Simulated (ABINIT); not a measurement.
## In2S3 (R-3c): Bethe-Salpeter spectra with ABINIT

Aim: the absorption spectrum of In2S3 (R-3c) with electron-hole interaction, and what each part of the kernel does.

Program: ABINIT 10.8.3. Level of theory: PBEsol and many-body steps on it, plane waves. Results are calculated unless marked as measured.

## Step 1: Starting point

The structure is trigonal, space group R-3c (No. 167). Conventional cell: a = 6.561 Å, b = 6.561 Å, c = 17.570 Å, α = 90.00°, β = 90.00°, γ = 120.00°. Nearest to In lie 6 S at 2.51 to 2.75 Å. Nearest to S lie 4 In at 2.51 to 2.75 Å. Farther neighbours and most contacts between anions are not listed.

Structure file:

```cif
data_structure
_symmetry_space_group_name_H-M 'P 1'
_symmetry_Int_Tables_number 1
_cell_length_a 6.9749
_cell_length_b 6.9749
_cell_length_c 6.9749
_cell_angle_alpha 56.111
_cell_angle_beta 56.111
_cell_angle_gamma 56.111
_cell_volume 218.33
loop_
_atom_site_label
_atom_site_type_symbol
_atom_site_fract_x
_atom_site_fract_y
_atom_site_fract_z
_atom_site_occupancy
In1 In 0.35500 0.35500 0.35500 1
In2 In 0.14500 0.14500 0.14500 1
In3 In 0.64500 0.64500 0.64500 1
In4 In 0.85500 0.85500 0.85500 1
S5 S 0.56000 0.94000 0.25000 1
S6 S 0.25000 0.56000 0.94000 1
S7 S 0.94000 0.25000 0.56000 1
S8 S 0.44000 0.06000 0.75000 1
S9 S 0.75000 0.44000 0.06000 1
S10 S 0.06000 0.75000 0.44000 1
```

The cell and positions come from the Crystallography Open Database and are kept as given unless a step says otherwise.

## Step 2: Empty states on the mesh, 2×2×2 mesh, 280 bands

This step: ABINIT 10.8.3; DFT, PBEsol, plane waves, norm-conserving pseudopotentials.

The sums over transitions need many empty states on a uniform mesh; this step solves for them.

Contents of run.abi:

```
acell 3*1.0 Angstrom
rprim 
  3.280500000020 1.893997558088 5.856666666700
  -3.280500000020 1.893997558088 5.856666666700
  0.000000000000 -3.787995116177 5.856666666700
ntypat 2
znucl 49 16
natom 10
typat 1 1 1 1 2 2 2 2 2 2
xred 
  0.355000000000 0.355000000000 0.355000000000
  0.145000000000 0.145000000000 0.145000000000
  0.645000000000 0.645000000000 0.645000000000
  0.855000000000 0.855000000000 0.855000000000
  0.560000000000 0.940000000000 0.250000000000
  0.250000000000 0.560000000000 0.940000000000
  0.940000000000 0.250000000000 0.560000000000
  0.440000000000 0.060000000000 0.750000000000
  0.750000000000 0.440000000000 0.060000000000
  0.060000000000 0.750000000000 0.440000000000
pp_dirpath "pseudos"
pseudos "In.upf, S.upf"
ecut 33
ngkpt 2 2 2
nshiftk 1
shiftk 0 0 0
kptopt 1
chksymbreak 0
iscf -2
irdden 1
istwfk *1
nband 280
nbdbuf 24
tolwfr 1e-09
nstep 60
prtvol 0
indata_prefix "in"
outdata_prefix "out"
tmpdata_prefix "tmp"
```

Launch:

```
$ OMP_NUM_THREADS=2 mpirun -n 4 abinit run.abi > log
```

Numbers of over 12 decimals in the logs are rounded to 6 here.

Log:

```text
.Version 10.8.3 of ABINIT. v10.8.2 released Aug 2026.

 Symmetries : space group R-3 c (#167); Bravais hR (rhombohedral)
[... echo of the input left out ...]
== DATASET  1 ==================================================================
-   mpi_nproc: 4, omp_nthreads: 2 (-1 if OMP is not activated)

--- !DatasetInfo
iteration_state: {dtset: 1, }
dimensions: {natom: 10, nkpt: 4, mband: 280, nsppol: 1, nspinor: 1, nspden: 1, mpw: 13350, }
cutoff_energies: {ecut:  33.0, pawecutdg:  -1.0, }
[...]
1.94862    1.94909    1.96426    1.96426    1.97227    1.97227    1.98335    2.01959
   2.02210    2.03799    2.04139    2.04156    2.05547    2.05675    2.08171    2.08342
 prteigrs : prtvol=0 or 1, do not print more k-points.

== END DATASET(S) ==============================================================
================================================================================

 -outvars: echo values of variables after computation  --------
            nband         280
             nkpt           4
          spgroup         167
 [... the other variables as echoed above ...]

 Calculation completed.
```

Wall time 3 min (4 MPI ranks of Intel Xeon at 2.60GHz (Ice Lake), shared host); peak memory 0.71 GiB.

Numbers from this step:

```
gap                                                           : 0.6218 eV
k of the valence top                                          : 0.5, 0, 0
k of the conduction bottom                                    : 0, 0, 0
least direct gap                                              : 0.6974 eV
k points computed                                             : 4
lowest point of the top converged band, above the valence top : 47.11 eV
```

On this mesh the gap is 0.622 eV.

The density comes from a self-consistent run that is not shown.

## Step 3: Screening, 2×2×2 mesh, 256 bands, screening to 119.7 eV

The RPA dielectric matrix is built and inverted for each q.

This step: RPA screening on PBEsol, plane waves, norm-conserving pseudopotentials.

Changes to run.abi since step 2:

```diff
@@ -28,10 +28,11 @@
 chksymbreak 0
-iscf -2
-irdden 1
 istwfk *1
-nband 280
-nbdbuf 24
-tolwfr 1e-09
-nstep 60
-prtvol 0
+occopt 1
+irdwfk 1
+optdriver 3
+nband 256
+ecuteps 4.4
+inclvkb 2
+awtr 1
+symchi 1
 indata_prefix "in"
```

Launch:

```
$ OMP_NUM_THREADS=1 mpirun -n 8 abinit run.abi > log
```

Log:

```text
.Version 10.8.3 of ABINIT. v10.8.2 released Aug 2026.

 Symmetries : space group R-3 c (#167); Bravais hR (rhombohedral)
[... echo of the input left out ...]
== DATASET  1 ==================================================================
-   mpi_nproc: 8, omp_nthreads: 1 (-1 if OMP is not activated)

--- !DatasetInfo
iteration_state: {dtset: 1, }
dimensions: {natom: 10, nkpt: 4, mband: 256, nsppol: 1, nspinor: 1, nspden: 1, mpw: 13350, }
cutoff_energies: {ecut:  33.0, pawecutdg:  -1.0, }
[...]
--------------------------------------------------------------------------------
[... chi0 elements left out ...]
 For q-point:  0.000010 0.000020 0.000030
  dielectric constant =  41.3890
  dielectric constant without local fields =  43.5908

  Average fulfillment of the sum rule on Im[epsilon] for q-point    1 :     48.11  [%]
[... wings left out ...]
  q-point number  2        q = ( 0.500000, 0.000000, 0.000000) [r.l.u.]
--------------------------------------------------------------------------------
[... chi0 elements left out ...]
  Average fulfillment of the sum rule on Im[epsilon] for q-point    2 :     51.84  [%]

 [... 2 further q-points ...]
```

Elapsed: 3.5 min, on 8 MPI ranks; peak memory 7.1 GiB.

Numbers from this step:

* ε∞ with local fields, on this mesh, along the program's q direction: 41.39
* the same without local fields: 43.59
* plasma frequency: 27.53 eV
* plane waves in the screening matrix: 665

Local fields lower ε∞ by 5 %. On a Γ-centred mesh this coarse the value itself is usually too large, while a short band sum pulls it down.

## Step 4: Self-energy, 2×2×2 mesh, 256 bands, screening to 119.7 eV

The self-energy is evaluated for the states that the input lists, and the levels follow from it, in one-shot runs by the linearised quasiparticle equation.

This step: G0W0 on PBEsol, plane waves, norm-conserving pseudopotentials.

Changes to run.abi since step 3:

```diff
@@ -31,8 +31,17 @@
 irdwfk 1
-optdriver 3
+optdriver 4
 nband 256
+gwcalctyp 0
+ecutsigx 33
+symsigma 1
+nkptgw 2
+kptgw 
+  0.5000000000 0.0000000000 0.0000000000
+  0.0000000000 0.0000000000 0.0000000000
+bdgw 
+  59 62
+  59 62
 ecuteps 4.4
-inclvkb 2
-awtr 1
-symchi 1
+irdscr 1
+ppmodel 1
 indata_prefix "in"
```

Log:

```text
.Version 10.8.3 of ABINIT. v10.8.2 released Aug 2026.

 Symmetries : space group R-3 c (#167); Bravais hR (rhombohedral)
[... echo of the input left out ...]
== DATASET  1 ==================================================================
-   mpi_nproc: 8, omp_nthreads: 1 (-1 if OMP is not activated)

--- !DatasetInfo
iteration_state: {dtset: 1, }
dimensions: {natom: 10, nkpt: 4, mband: 256, nsppol: 1, nspinor: 1, nspden: 1, mpw: 13350, }
cutoff_energies: {ecut:  33.0, pawecutdg:  -1.0, }
[...]
Band     E0 <VxcDFT>   SigX SigC(E0)      Z dSigC/dE  Sig(E)    E-E0       E
[...]
61   5.231 -13.694  -9.497  -3.088   0.802  -0.246 -12.805   0.890   6.120
       62   6.999 -12.982  -9.267  -2.872   0.792  -0.263 -12.314   0.667   7.666

== END DATASET(S) ==============================================================
================================================================================

 -outvars: echo values of variables after computation  --------
           etotal      0.0000000000E+00
            nband         256
             nkpt           4
          spgroup         167
 [... the other variables as echoed above ...]

 Calculation completed.
```

It took 34 s on 8 MPI ranks; peak memory 4.2 GiB.

Numbers from this step:

```
G0W0 gap on the points computed              : 1.592 eV
starting gap on the mesh                     : 0.6218 eV
k of the valence top                         : 0.5, 0, 0
k of the conduction bottom                   : 0, 0, 0
least direct G0W0 gap on the computed points : 1.676 eV
```

The gap on the mesh goes from 0.62 eV to 1.59 eV, a correction of +0.97 eV.

The gap opens by 0.970 eV; the next steps shift the empty bands rigidly by 0.970 eV.

## Step 5: Excitons

Light makes an electron and a hole together. The Bethe-Salpeter equation adds their screened attraction and their exchange, in a window of bands around the gap.

This step: Bethe-Salpeter equation on PBEsol with a scissors shift, plane waves, norm-conserving pseudopotentials.

Changes to run.abi since step 4:

```diff
@@ -31,17 +31,17 @@
 irdwfk 1
-optdriver 4
-nband 256
-gwcalctyp 0
-ecutsigx 33
-symsigma 1
-nkptgw 2
-kptgw 
-  0.5000000000 0.0000000000 0.0000000000
-  0.0000000000 0.0000000000 0.0000000000
-bdgw 
-  59 62
-  59 62
-ecuteps 4.4
+optdriver 99
+bs_calctype 1
+mbpt_sciss 0.970 eV
+bs_loband 44
+nband 68
+bs_exchange_term 1
+bs_coulomb_term 11
+bs_coupling 0
+bs_algorithm 1
+bs_freq_mesh 0 8 0.05 eV
+zcut 0.15 eV
+ecuteps 4
+ecutwfn 16.5
+inclvkb 2
 irdscr 1
-ppmodel 1
 indata_prefix "in"
```

Log:

```text
.Version 10.8.3 of ABINIT. v10.8.2 released Aug 2026.

 Symmetries : space group R-3 c (#167); Bravais hR (rhombohedral)
[... echo of the input left out ...]
== DATASET  1 ==================================================================
-   mpi_nproc: 8, omp_nthreads: 1 (-1 if OMP is not activated)

--- !DatasetInfo
iteration_state: {dtset: 1, }
dimensions: {natom: 10, nkpt: 4, mband: 68, nsppol: 1, nspinor: 1, nspden: 1, mpw: 4736, }
cutoff_energies: {ecut:  16.5, pawecutdg:  -1.0, }
electrons: {nelect:   1.20000000E+02, charge:   0.00000000E+00, occopt:   1.00000000E+00, tsmear:   1.00000000E-02, }

 Exciton: Calculation of dielectric properties by solving the Bethe-Salpeter equation
 in frequency domain and reciprocal space on a transitions basis set.
 Based on a program developed by L. Reining, V. Olevano, F. Sottile,
 S. Albrecht, and G. Onida. Incorporated in ABINIT by M. Giantomassi.

.Using double precision arithmetic ; gwpc =  8

[... cell and pseudopotentials left out ...]
--------------------------------------------------------------------------------

 ==== K-mesh for the wavefunctions ====
 Number of points in the irreducible wedge :     4
[... list of points left out ...]
 Together with 12 symmetry operations and time-reversal symmetry
 yields     8 points in the full Brillouin Zone.

 ==== Q-mesh for the screening function ====
 Number of points in the irreducible wedge :     4
[... list of points left out ...]
 Together with 12 symmetry operations and time-reversal symmetry
 yields     8 points in the full Brillouin Zone.

 vcoul_init : cutoff-mode = AUXILIARY_FUNCTION
 q-points for optical limit:   1
     1)      0.000010    0.000020    0.000030
 setmesh: FFT mesh size selected  =    36x   36x   36
          total number of points  =        46656

 ==== Fundamental parameters for the solution of the Bethe-Salpeter equation: ====
 Algorithm: Direct diagonalization.
 Dimension of the v, W matrices,  npweps  = 549
 Cutoff for the wavefunctions,    npwwfn  = 4689
 Number of k-points in the IBZ,   nkibz   = 4
 Highest empty band included,     nband   = 68
 === Spin UP ===
 Number of resonant transitions          1088
 Lowest occupied state                   44
 Highest occupied state                  60
 Lowest unoccupied state                 61
 Highest unoccupied state                68
 Minimum frequency [eV]           Emin    =   0.00
 Maximum frequency [eV]           Emax    =   8.00
 Frequency step [eV]              dE      =   0.05
 Lorentzian broadening [eV]       eta     =   0.15
 RPA L0 with KS energies and KS wavefunctions
 Scissors operator energy [eV] =          0.97
 Local fields effects (v term) included
 Excitonic effects (W term) included
 Full W_GG' included
 W is read from an external SCR file
 Resonant-only calculation (Hermitian case)

 Calculating epsilon_Macro(q-->0,w), along the following directions:
 q = (  1.626000  0.000000  0.000000) [r.l.u.]
 q = (  0.000000  1.626000  0.000000) [r.l.u.]
 q = (  0.000000  0.000000  1.626000) [r.l.u.]
 q = (  0.986641 -0.986641  0.000000) [r.l.u.]
 q = (  0.569637  0.569637 -1.139275) [r.l.u.]
 q = (  1.761447  1.761447  1.761447) [r.l.u.]
 Number of electrons calculated from density =  119.5868; Expected =  120.0000
 average of density, n =  0.081164
 r_s =    1.4328
 omega_plasma =   27.4814 [eV]

. Writing resonant excitonic Hamiltonian on file out_BSR; file size=   0.01 [Gb].
 Direct diagonalization of the resonant excitonic Hamiltonian, Matrix size= 1088
. Using LAPACK sequential version.
 Excitonic eigenvalues in eV up to n=   32
   1.62293   1.62294   1.72238   1.73497   1.73498   1.89960   1.89962   2.50334
   2.50335   3.26950   3.26975   3.27852   3.27863   3.27882   3.27894   3.29800
   3.29831   3.30095   3.32156   3.32173   3.32306   3.32888   3.32892   3.33939
   3.34027   3.34049   3.35069   3.39126   3.39132   3.41415   3.41418   3.50560

 First excitonic eigenvalue=    1.62 [eV]
 Last  excitonic eigenvalue=   13.01 [eV]

 GW  direct gap       1.67  0.00 [eV]
 EXC direct gap       1.62  0.00 [eV]
 EXC binding energy   0.04  0.00 [eV]

 Excitonic eigenvalues up to the GW energy gap [eV]
  1 (  1.62  0.00)
  2 (  1.62  0.00)

 Macroscopic dielectric function:
 omega [eV] <KS_RPA_nlf>  <GW_RPA_nlf>  <BSE>
   0.0000  35.0649   0.0000  19.0569   0.0000  19.9956   0.0000
   0.0500  35.1613   0.6920  19.0672   0.0636  20.0071   0.0717
   0.1000  35.4538   1.4184  19.0981   0.1278  20.0420   0.1441
   0.1500  35.9523   2.2180  19.1501   0.1933  20.1004   0.2179
   0.2000  36.6733   3.1387  19.2234   0.2605  20.1831   0.2939
   0.2500  37.6400   4.2455  19.3189   0.3303  20.2906   0.3730
   0.3000  38.8811   5.6309  19.4373   0.4034  20.4241   0.4559
   0.3500  40.4253   7.4341  19.5799   0.4806  20.5850   0.5438
   0.4000  42.2856   9.8704  19.7479   0.5629  20.7749   0.6378
   0.4500  44.4150  13.2795  19.9432   0.6513  20.9958   0.7392

 Writing KS-RPA macroscopic dielectric function without local fields to file: out_RPA_NLF_MDF
 Writing GW-RPA macroscopic dielectric function without local fields to file: out_GW_NLF_MDF
 Writing EXC Macroscopic dielectric function to file: out_EXC_MDF

== END DATASET(S) ==============================================================
================================================================================

 -outvars: echo values of variables after computation  --------
           etotal      0.0000000000E+00
            nband          68
             nkpt           4
          spgroup         167
 [... the other variables as echoed above ...]

 Calculation completed.
```

The job ended after 67 s (8 MPI ranks; peak memory 1.7 GiB; 8.9 min of CPU time).

Numbers from this step:

- direct gap of the transition levels: 1.668 eV
- transitions in the window: 1088
- first strong exciton (over a fiftieth of the strongest listed): 1.623 eV
- lowest state: 1.623 eV
- binding of the lowest state below the direct gap: 0.04472 eV
- Coulomb term of one mesh cell: 0.08204 eV

The binding is 0.55 times the screened Coulomb term of one mesh cell (0.08 eV), so it is not shown settled.

The lowest state lies at 1.623 eV, 0.045 eV under the direct gap.

Lines within 3 meV are set at the lowest of them, and the highest group, which the list may cut short, is left out. Exciton lines, with heights relative to the strongest:

```csv
position (eV),lines merged,"oscillator strength, relative"
1.623,2,84
1.722,1,100
1.735,2,0.0
1.900,2,0.0
2.503,2,42
3.269,2,0.0
3.279,4,0.1
```

The ε₂ has structure finer than the step of the table below, so its rows give means over 0.25 eV, whole bins alone (the curve runs from 0 to 7.95 eV). Peaks (eV: height): BSE 1.700: 65.9, 2.500: 19.3, 4.350: 17.7; no electron-hole interaction 1.700: 62.8, 2.550: 17.5, 4.400: 15.5, 6.400: 14.1; Kohn-Sham, no shift 0.750: 63.1, 1.600: 17.1, 3.450: 15.6, 5.450: 14.0.

Mean over the three Cartesian directions of q; broadening 0.15 eV; transition window only. Limits: finite bands, cutoff and mesh; no spin-orbit coupling; coarse k mesh; exciton not shown settled in the k mesh. ε₂ against photon energy; means over each step:

```csv
photon energy (eV),BSE,no electron-hole interaction,"Kohn-Sham, no shift"
0.25,0.406,0.359,4.85
0.50,0.927,0.815,21.4
0.75,1.78,1.54,54.7
1.00,3.58,3.01,23.2
1.25,9.13,7.21,8.92
1.50,35.3,26.6,13.4
1.75,53.1,54.7,9.40
2.00,16.8,20.1,3.40
2.25,10.1,9.07,2.93
2.50,16.3,14.4,3.30
2.75,7.04,8.34,4.18
3.00,3.28,3.35,7.08
3.25,3.41,3.15,12.3
3.50,3.74,3.43,14.2
3.75,5.82,4.46,12.8
4.00,10.9,7.79,10.5
4.25,15.8,12.9,9.32
4.50,14.3,14.0,6.61
4.75,11.6,12.9,6.48
5.00,8.46,10.2,7.29
5.25,7.68,9.18,10.3
5.50,5.13,6.49,13.0
5.75,5.84,6.50,10.7
6.00,8.12,7.56,8.81
6.25,10.8,10.9,6.68
6.50,10.9,12.8,5.45
6.75,8.25,10.5,4.84
7.00,6.30,8.61,2.74
7.25,4.84,6.48,1.87
7.50,4.54,5.40,1.64
7.75,3.76,4.65,1.22
```

(Continued in part 2 of 2.)

[Paths, hosts, dates, memory and timing lines, banners, echoed tables and standing remarks are left out of the program output.]

[Logs are printed without paths, hosts, clocks, repeated set-up lines and the standing remarks that a program may print on its own settings, such as how far it seeks lower states.]

[Runs of the session that timed out or met a known fault of the program may be left out.]

[Hosts, paths, dates, database ids (printed as entryN), source tags and the programs' standing remarks are cut or masked in the printed files.]

[G0W0 gaps are taken among the corrected bands and points alone; a level outside them can change the order at an edge.]

[Where the unnamed code stands beside ABINIT at settings called matched, ABINIT's density can come from a denser mesh and the files from another edition; pairs whose starting gaps differed by over 0.03 eV were left out, so agreement reads better than it is.]
